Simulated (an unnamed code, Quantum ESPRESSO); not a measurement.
# Rb2Te (Fm-3m): zone-centre phonons

Aim: the zone-centre modes of Rb2Te (Fm-3m).

Calculated with Quantum ESPRESSO 7.5; DFT LDA, scalar-relativistic, plane waves, PseudoDojo norm-conserving pseudopotentials.

Most raw output is cut from this account.

## 1. The structure

The structure is cubic, space group Fm-3m (No. 225). Conventional cell: a = 8.562 Å, b = 8.562 Å, c = 8.562 Å, α = 90.00°, β = 90.00°, γ = 90.00°. Nearest to Rb lie 4 Te at 3.71 Å. Te has 8 Rb at 3.71 Å nearest. Farther neighbours and most contacts between anions are not listed.

As a file:

```
CELL_PARAMETERS angstrom
-4.28110 0.00000 4.28110
0.00000 4.28110 4.28110
-4.28110 4.28110 0.00000
ATOMIC_POSITIONS crystal
Rb 0.75000 0.75000 0.75000
Rb 0.25000 0.25000 0.25000
Te 0.00000 0.00000 0.00000
```

## 2. A first look

Before anything dear is run, a loose run with smearing shows whether this is a metal and how far the cell is from rest.

File probe.in:

```
&CONTROL
  calculation = 'scf'
  prefix      = 'x'
  outdir      = './tmp'
  pseudo_dir  = './pseudo'
  tprnfor     = .true.
  tstress     = .true.
  verbosity   = 'high'
/
&SYSTEM
  ibrav       = 2
  celldm(1)   = 16.18022977
  nat         = 3
  ntyp        = 2
  ecutwfc     = 68.0
  occupations = 'smearing'
  smearing    = 'gaussian'
  degauss     = 0.01
/
&ELECTRONS
  conv_thr         = 1.0d-07
  mixing_beta      = 0.7
  electron_maxstep = 100
/
ATOMIC_SPECIES
 Rb     85.4678  Rb.upf
 Te    127.6000  Te.upf
ATOMIC_POSITIONS crystal
 Rb     0.750000000   0.750000000   0.750000000
 Rb     0.250000000   0.250000000   0.250000000
 Te     0.000000000   0.000000000   0.000000000
K_POINTS automatic
 4 4 4 0 0 0
```

On the command line:

```
> OMP_NUM_THREADS=1 mpirun -n 4 pw.x -nk 4 -in probe.in > probe.out
```

Read from the output:

| Item | Value |
| --- | --- |
| volume per atom | 52.31 Å³ |
| pressure | -1.385 GPa |
| gap on the k-mesh | 1.648 eV |

A gap of 1.6 eV opens on this mesh, so the crystal is taken as an insulator; the start stands at -1.4 GPa.

## 3. Relaxing the cell and atoms

Frequencies change by per cents with a per cent of volume, so the structure is first brought to rest at this level of theory.

File relax.in:

```
&CONTROL
  calculation   = 'vc-relax'
  prefix        = 'x'
  outdir        = './tmp'
  pseudo_dir    = './pseudo'
  tprnfor       = .true.
  tstress       = .true.
  forc_conv_thr = 2.0d-05
  etot_conv_thr = 1.0d-07
  nstep         = 40
/
&SYSTEM
  ibrav       = 2
  celldm(1)   = 16.18022977
  nat         = 3
  ntyp        = 2
  ecutwfc     = 68.0
  occupations = 'fixed'
  nbnd        = 19
/
&ELECTRONS
  conv_thr         = 1.0d-11
  mixing_beta      = 0.7
  electron_maxstep = 100
/
&IONS
/
&CELL
  press_conv_thr = 0.1
/
ATOMIC_SPECIES
 Rb     85.4678  Rb.upf
 Te    127.6000  Te.upf
ATOMIC_POSITIONS crystal
 Rb     0.750000000   0.750000000   0.750000000
 Rb     0.250000000   0.250000000   0.250000000
 Te     0.000000000   0.000000000   0.000000000
K_POINTS automatic
 6 6 6 0 0 0
```

On the command line:

```
> OMP_NUM_THREADS=1 mpirun -n 4 pw.x -nk 4 -in relax.in > relax.out
```

Step by step:

| step | energy less that of the first step (eV) | largest force (eV/Å) | pressure (GPa) | volume (Å³) |
| --- | --- | --- | --- | --- |
| 1 | 0.0000 | 0.0000 | -1.39 | 156.93 |
| 2 | -0.0093 | 0.0000 | -1.31 | 155.82 |
| 3 | -0.0221 | 0.0000 | -1.18 | 154.17 |
| 4 | -0.0388 | 0.0000 | -0.99 | 151.72 |
| 5 | -0.0578 | 0.0000 | -0.69 | 148.09 |
| 6 | -0.0726 | 0.0000 | -0.18 | 142.75 |
| 7 | -0.0736 | 0.0000 | 0.01 | 140.90 |
| 8 | -0.0736 | 0.0000 | 0.00 | 141.01 |
| 9 | -0.0736 | 0.0000 | 0.00 | 141.01 |
| 10 | -0.0688 | 0.0000 | -0.13 | 141.01 |

| conventional cell, symmetrised | before | after | change |
| --- | --- | --- | --- |
| a (Å) | 8.562 | 8.262 | -3.5 % |
| b (Å) | 8.562 | 8.262 | -3.5 % |
| c (Å) | 8.562 | 8.262 | -3.5 % |
| volume (Å³/atom) | 52.31 | 47.00 | -10.1 % |

The relaxed structure:

```xyz
3
Lattice="-4.1312 0.0000 4.1312 0.0000 4.1312 4.1312 -4.1312 4.1312 0.0000" Properties=species:S:1:pos:R:3 pbc="T T T"
Rb   -6.1968    6.1968    6.1968
Rb   -2.0656    2.0656    2.0656
Te    0.0000    0.0000    0.0000
```

The last row of the table of steps is pw.x's closing run on a basis chosen anew for the final cell, so its energy can jump.

Read from the output:

```yaml
volume_per_atom: 47.00 Å³
pressure: -0.132 GPa
gap_on_the_k_mesh: 1.808 eV
```

The volume changes by -10.1 % from the cell with which this run began.

## 4. Self-consistent run for the response

Perturbation theory inherits every error of the wavefunctions, so the threshold is set near the limit of the arithmetic. With a gap, occupations are fixed, which also allows the response to an electric field.

File scf.in:

```
&CONTROL
  calculation = 'scf'
  prefix      = 'x'
  outdir      = './tmp'
  pseudo_dir  = './pseudo'
  tprnfor     = .true.
  tstress     = .true.
/
&SYSTEM
  ibrav       = 2
  celldm(1)   = 15.6136821
  nat         = 3
  ntyp        = 2
  ecutwfc     = 68.0
  occupations = 'fixed'
  nbnd        = 19
/
&ELECTRONS
  conv_thr         = 1.0d-12
  mixing_beta      = 0.7
  electron_maxstep = 100
/
ATOMIC_SPECIES
 Rb     85.4678  Rb.upf
 Te    127.6000  Te.upf
ATOMIC_POSITIONS crystal
 Rb     0.750000000   0.750000000   0.750000000
 Rb     0.250000000   0.250000000   0.250000000
 Te     0.000000000   0.000000000   0.000000000
K_POINTS automatic
 6 6 6 0 0 0
```

On the command line:

```
> OMP_NUM_THREADS=1 mpirun -n 4 pw.x -nk 4 -in scf.in > scf.out
```

The cell stands at -0.13 GPa, close enough for phonons.

## 5. Linear response at Γ

At q = 0 one unit cell holds all displacements; symmetry groups them into irreducible representations that are solved one by one. The response to a field gives ε∞ and the Born charges, which polar modes need.

File ph.in:

```
phonons
&INPUTPH
  prefix = 'x'
  outdir = './tmp'
  fildyn = 'g.dyn'
  tr2_ph = 1.0d-18
  epsil  = .true.
/
0.000000000 0.000000000 0.000000000
```

On the command line:

```
> OMP_NUM_THREADS=1 mpirun -n 4 ph.x -nk 4 -in ph.in > ph.out
```

This step gave:

```yaml
miss_of_the_charge_sum_rule: 0.003090 e
largest_acoustic_frequency_at_the_zone_centre_before_the_sum_rule: -1.72 cm⁻¹
highest_optical_zone_centre_mode_no_lo_to_term: 91 cm⁻¹
lowest_optical_zone_centre_mode: 76.05 cm⁻¹
mean_high_frequency_dielectric_constant: 3.636
largest_born_charge_in_size_third_of_the_trace: 1.887 e
```

Born charge (rows field, columns displacement), before the sum rule (e), principal values of the symmetric part by kind of site:

| atom | atoms with these values | low | middle | high | mean |
| --- | --- | --- | --- | --- | --- |
| Rb1 | 2 | 0.94 | 0.94 | 0.94 | 0.94 |
| Te3 | 1 | -1.89 | -1.89 | -1.89 | -1.89 |

In full for Te3:

```
-1.89  0.00  0.00
 0.00 -1.89  0.00
 0.00  0.00 -1.89
```

High-frequency dielectric tensor:

```
3.64 0.00 0.00
0.00 3.64 0.00
0.00 0.00 3.64
```

The acoustic modes at Γ come out as far as 1.7 cm⁻¹ from zero, where they should vanish, a small numerical error; the Born charges miss their sum rule by 0.0031 e, which is good.

## 6. Zone-centre analysis

A rigid shift of the crystal must cost nothing, but grids and finite bases break this; the acoustic sum rule is imposed before the matrix is diagonalised again. With Born charges the intensities follow, and the static dielectric tensor.

File dynmat.in:

```
&INPUT
  fildyn = 'g.dyn'
  asr    = 'simple'
  fileig = 'dynmat.eig'
  lperm  = .true.
/
```

On the command line:

```
> dynmat.x -in dynmat.in > dynmat.out
```

This step gave:

| Property | Result |
| --- | --- |
| highest optical zone-centre mode (no LO-TO term) | 91.02 cm⁻¹ |
| lowest optical zone-centre mode | 76.07 cm⁻¹ |
| mean static dielectric constant | 5.688 |

Unit eigenvectors of the mass-weighted matrix after the sum rule; no LO-TO term. Modes at Γ, with each element's share of the kinetic energy:

| mode | frequency (cm⁻¹) | symmetry | Rb % | Te % |
| --- | --- | --- | --- | --- |
| 1 | 0.0 | acoustic | 57 | 43 |
| 2 | 0.0 | acoustic | 57 | 43 |
| 3 | 0.0 | acoustic | 57 | 43 |
| 4 | 76.1 | T2g | 100 | 0 |
| 5 | 76.1 | T2g | 100 | 0 |
| 6 | 76.1 | T2g | 100 | 0 |
| 7 | 91.0 | T1u | 43 | 57 |
| 8 | 91.0 | T1u | 43 | 57 |
| 9 | 91.0 | T1u | 43 | 57 |

Displacements in mode 4 (76.1 cm⁻¹), the largest set to 1:
```
Rb1  1.00  0.70 -0.94
Rb2 -1.00 -0.70  0.94
Te3  0.00  0.00  0.00
```

Displacements in mode 8 (91.0 cm⁻¹), the largest set to 1:
```
Rb1  0.00  0.00 -0.75
Rb2  0.00  0.00 -0.75
Te3  0.00  0.00  1.00
```

Degenerate modes summed, no LO-TO term. Infrared lines, with heights relative to the strongest:

| position (cm⁻¹) | lines merged | label | IR intensity, relative |
| --- | --- | --- | --- |
| 76 | 3 | T2g | 0.0 |
| 91 | 3 | T1u | 100 |

Static dielectric tensor (ions relaxed, fixed cell):

```
5.69 0.00 0.00
0.00 5.69 0.00
0.00 0.00 5.69
```

The rule moves no optical mode by more than 0.1 cm⁻¹.

## 7. Sum rules set otherwise (asr no)

Without the rule the raw error of the acoustic modes shows.

File dynmat.in:

```
&INPUT
  fildyn = 'g.dyn'
  asr    = 'no'
  fileig = 'dynmat.eig'
  lperm  = .true.
/
```

On the command line:

```
> dynmat.x -in dynmat.in > dynmat.out
```

Read from the output:

| Item | Value |
| --- | --- |
| highest optical zone-centre mode (no LO-TO term) | 91 cm⁻¹ |
| lowest optical zone-centre mode | 76.05 cm⁻¹ |

Zone-centre frequencies as printed; negative means imaginary. Modes:

| mode | frequency (cm⁻¹) |
| --- | --- |
| 1 | -1.72 |
| 2 | -1.72 |
| 3 | -1.72 |
| 4 | 76.05 |
| 5 | 76.05 |
| 6 | 76.05 |
| 7 | 91 |
| 8 | 91 |
| 9 | 91 |

Against the first rule no mode moves by more than 1.8 cm⁻¹.

## 8. Sum rules set otherwise: a sum rule for molecules or wires on a crystal

This rule also removes rotations, which suits wires and not a crystal; it is tried to see the harm.

File dynmat.in:

```
&INPUT
  fildyn = 'g.dyn'
  asr    = 'one-dim'
  fileig = 'dynmat.eig'
  lperm  = .true.
/
```

On the command line:

```
> dynmat.x -in dynmat.in > dynmat.out
```

The program raised no error, yet the settings are not those of a careful run.

The fault: a sum rule for molecules or wires on a crystal; 1 optical mode is projected out to zero frequency, as if it were a rotation, and the static dielectric tensor is spoilt.

For a crystal the rule has to be 'simple' or 'crystal'.

Zone-centre frequencies as printed; negative means imaginary. Modes:

| mode | frequency (cm⁻¹) |
| --- | --- |
| 1 | 0 |
| 2 | 0 |
| 3 | 0 |
| 4 | 0 |
| 5 | 76.05 |
| 6 | 76.05 |
| 7 | 84.35 |
| 8 | 91 |
| 9 | 91 |

## 9. The LO-TO splitting (1 0 0)

A longitudinal polar mode sets up a macroscopic field that stiffens it; the term hangs on the direction from which q goes to zero.

File dynmat.in:

```
&INPUT
  fildyn = 'g.dyn'
  asr    = 'simple'
  fileig = 'dynmat.eig'
  q(1)   = 1.0
  q(2)   = 0.0
  q(3)   = 0.0
/
```

On the command line:

```
> dynmat.x -in dynmat.in > dynmat.out
```

This step gave:

- highest mode moved by the LO-TO term: 113.8 cm⁻¹

Zone-centre frequencies as printed; negative means imaginary. Modes:

| mode | frequency (cm⁻¹) |
| --- | --- |
| 1 | 0 |
| 2 | 0 |
| 3 | 0 |
| 4 | 76.07 |
| 5 | 76.07 |
| 6 | 76.07 |
| 7 | 91.02 |
| 8 | 91.02 |
| 9 | 113.8 |

The field moves one mode, from 91 to 114 cm⁻¹; the others stay.

## 10. The same in the unnamed code

The same cell goes through another code at the same cutoff. The files are of one family, but the unnamed code's library holds files of its own making for some heavy elements, so those for Te may differ. Its k mesh is centred on Γ.

This step: DFT LDA, scalar-relativistic, plane waves, norm-conserving pseudopotentials of its library (PseudoDojo's, some remade) (unnamed code).

File input.yaml:

```yaml
crystal:
  lattice:
    - [-4.1312023725, 0.0, 4.1312023725]
    - [0.0, 4.1312023725, 4.1312023725]
    - [-4.1312023725, 4.1312023725, 0.0]
  atoms:
    - { symbol: Rb, position: [0.75, 0.75, 0.75] }
    - { symbol: Rb, position: [0.25, 0.25, 0.25] }
    - { symbol: Te, position: [0.0, 0.0, 0.0] }
kpoints:
  mp_grid: { grid: [6, 6, 6] }
hamiltonian:
  xc: lda
  pseudopotentials: { kind: nc, accuracy: standard }
scf:
  occupations: { method: fixed }
output:
  eigenvalues: true
basis:
  ecutwfc: 925.187
phonons:
  method: dfpt
  dielectric: true
  rigid_motions: translations
  raman: true
```

On the command line:

```
> dft run input.yaml --threads 4 --pin off --max-ram 8192MiB --backend cpu --events-out ev --progress --plain --runs-dir out
```

Run time: 3.7 min. Hardware: 4 threads; peak memory 2.3 GiB; 14 min of CPU time.

Read from the output:

```
gap on the k-mesh                                : 1.809 eV
sum-rule residual before enforcement             : 1.52e-4 eV/Å²
miss of the charge sum rule                      : 4.58e-4 e
estimated error of the dielectric tensor         : 0.008906
estimated error of the Born charges              : 0.01737 e
highest optical zone-centre mode (no LO-TO term) : 90.91 cm⁻¹
lowest optical zone-centre mode                  : 76.01 cm⁻¹
mean high-frequency dielectric constant          : 3.622
largest Born charge in size (third of the trace) : 1.886 e
mean static dielectric constant                  : 5.678
```

Transverse modes. Infrared lines, with heights relative to the strongest:

| position (cm⁻¹) | label | IR intensity ((D/Å)²/amu), degenerate modes summed, relative |
| --- | --- | --- |
| 76 | T2g | 0.0 |
| 91 | T1u | 100 |

Activity x (w_L - w)^4 (n + 1)/w, 532 nm, 300 K. Raman lines, with heights relative to the strongest:

| position (cm⁻¹) | label | Stokes intensity, strongest 100 |
| --- | --- | --- |
| 76 | T2g | 100 |
| 91 | T1u | 0.0 |

## 11. Side by side: QE PseudoDojo and the unnamed code, library NC

Worked out from the results:

```yaml
root_mean_square_difference: 0.09 cm⁻¹
largest_difference: 0.11 cm⁻¹
```

Frequencies side by side, by row:

| q (reciprocal lattice) | mode | QE PseudoDojo (cm⁻¹) | unnamed code, library NC (cm⁻¹) |
| --- | --- | --- | --- |
| 0 0 0 | 1 | 0 | 0 |
| 0 0 0 | 2 | 0 | 0 |
| 0 0 0 | 3 | 0 | 0 |
| 0 0 0 | 4 | 76.07 | 76.01 |
| 0 0 0 | 5 | 76.07 | 76.01 |
| 0 0 0 | 6 | 76.07 | 76.01 |
| 0 0 0 | 7 | 91.02 | 90.91 |
| 0 0 0 | 8 | 91.02 | 90.91 |
| 0 0 0 | 9 | 91.02 | 90.91 |

The two runs side by side. Further quantities:

| quantity | QE PseudoDojo | unnamed code, library NC |
| --- | --- | --- |
| mean ε∞ | 3.636 | 3.622 |
| largest Born charge in size (e; the first before, the second after the charge sum rule) | 1.887 | 1.886 |

At the zone centre the largest difference (acoustic modes at Γ apart) is 0.1 % of the highest mode.

## 12. Outcome

```yaml
space_group_after_relaxation: Fm-3m
volume_per_atom: 47.0 Å³
gap_on_the_k_mesh: 1.81 eV
highest_optical_zone_centre_mode_no_lo_to_term: 91.0 cm⁻¹
lowest_optical_zone_centre_mode: 76.1 cm⁻¹
highest_mode_moved_by_the_lo_to_term: 113.8 cm⁻¹
mean_high_frequency_dielectric_constant: 3.64
largest_born_charge_in_size_third_of_the_trace: 1.89 e
mean_static_dielectric_constant: 5.69
imaginary_optical_modes_at_the_zone_centre_no_q_mesh_in_this_session: none
largest_difference_from_dft_library_nc: 0.11 cm⁻¹
```

**Reading.** At the LDA level the optical modes of Rb2Te (Fm-3m) at the zone centre (no LO-TO term) run from 76 to 91 cm⁻¹. Along the directions run, the highest mode that the macroscopic field moves lies at 114 cm⁻¹. Lattice motion raises the mean dielectric constant from 3.636 to 5.688. The Raman intensities rest on static tensors of the transverse modes; green light lies near or above this gap, where resonance changes them. The Born charge of Rb is 0.9421 e against a formal charge of +1, close to the ionic value. Of the 6 optical modes, 3 are Raman active alone and 3 are infrared active alone; inversion symmetry keeps the two sets apart. QE PseudoDojo and the unnamed code, library NC agree to 0.11 cm⁻¹ (0.1 % of the highest mode compared) on all solved modes but the acoustic ones at Γ, without the LO-TO term. These are harmonic frequencies at zero temperature: anharmonic shifts and linewidths and thermal expansion are left out. Spin-orbit coupling is left out, which can matter for the heavy elements here. The relaxation ran at 68 Ry, under the 82 Ry recommended for these files; the stress of so short a basis can leave the cell about one per cent too small. The unnamed code warns that the cutoff lies 17 % under the one recommended for these files; agreement at one cutoff is not convergence. The total energies of the two programs lie far apart, so at least one potential file in the unnamed code's library differs from the published one read by the first program. The structure comes from a database and need not be the phase that is stable at ambient conditions.

[Host names and launcher messages were left out of these logs when they were recorded.]

[Logs are printed without paths, hosts, clocks, repeated set-up lines and the standing remarks that a program may print on its own settings, such as how far it seeks lower states.]

[Hosts, paths, dates, database ids (printed as entryN), source tags and the programs' standing remarks are cut or masked in the printed files.]
